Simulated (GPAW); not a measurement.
Planning a run of GPAW 26.7.0 on SnTe (Fm-3m). The input:

```python
import json
import numpy as np
from gpaw.mpi import world
from gpaw.response.g0w0 import G0W0

gw = G0W0('full.gpw',
    filename='gw',
    kpts=[0, 7],
    bands=(8, 12),
    ecut=150,
    nbands=260,
    integrate_gamma='WS',
    ppa=True)
gw.calculate()
res = {mode: {k: v for k, v in r.items() if k != 'sigma_eskwn'}
       for mode, r in gw.all_results.items()}

if world.rank == 0:
    with open('result.json', 'w') as f:
        json.dump(res, f, default=lambda x: x.tolist())
```

The database entry behind the starting cell differs from later determinations by our own check (about 0.3 % short), so it need not match the best structure at ambient conditions.

```sh
mpirun -n 4 gpaw python run.py
```

The stored states that it reads are on a 4×4×4 mesh. The structure is cubic, space group Fm-3m (No. 225). Conventional cell: a = 6.302 Å, b = 6.302 Å, c = 6.302 Å, α = 90.00°, β = 90.00°, γ = 90.00°. Nearest to Sn lie 6 Te at 3.15 Å. Te has 6 Sn at 3.15 Å nearest. Farther neighbours and most contacts between anions are not listed.

**Question.** Estimate wall time and host memory on 4 MPI ranks of AMD EPYC 9R45, shared host.

It took 64 s; on shared hardware allow 32 s to 2.1 min. Peak host memory was 1.4 GiB.

The screening grows as filled bands × empty bands × pairs of k points, times the square of the screening basis for the matrix.

[Paths, hosts, dates, memory and timing lines, banners, echoed tables and standing remarks are left out of the program output.]

[Logs are printed without paths, hosts, clocks, repeated set-up lines and the standing remarks that a program may print on its own settings, such as how far it seeks lower states.]

[Runs of the session that timed out or met a known fault of the program may be left out.]

[Hosts, paths, dates, database ids (printed as entryN), source tags and the programs' standing remarks are cut or masked in the printed files.]
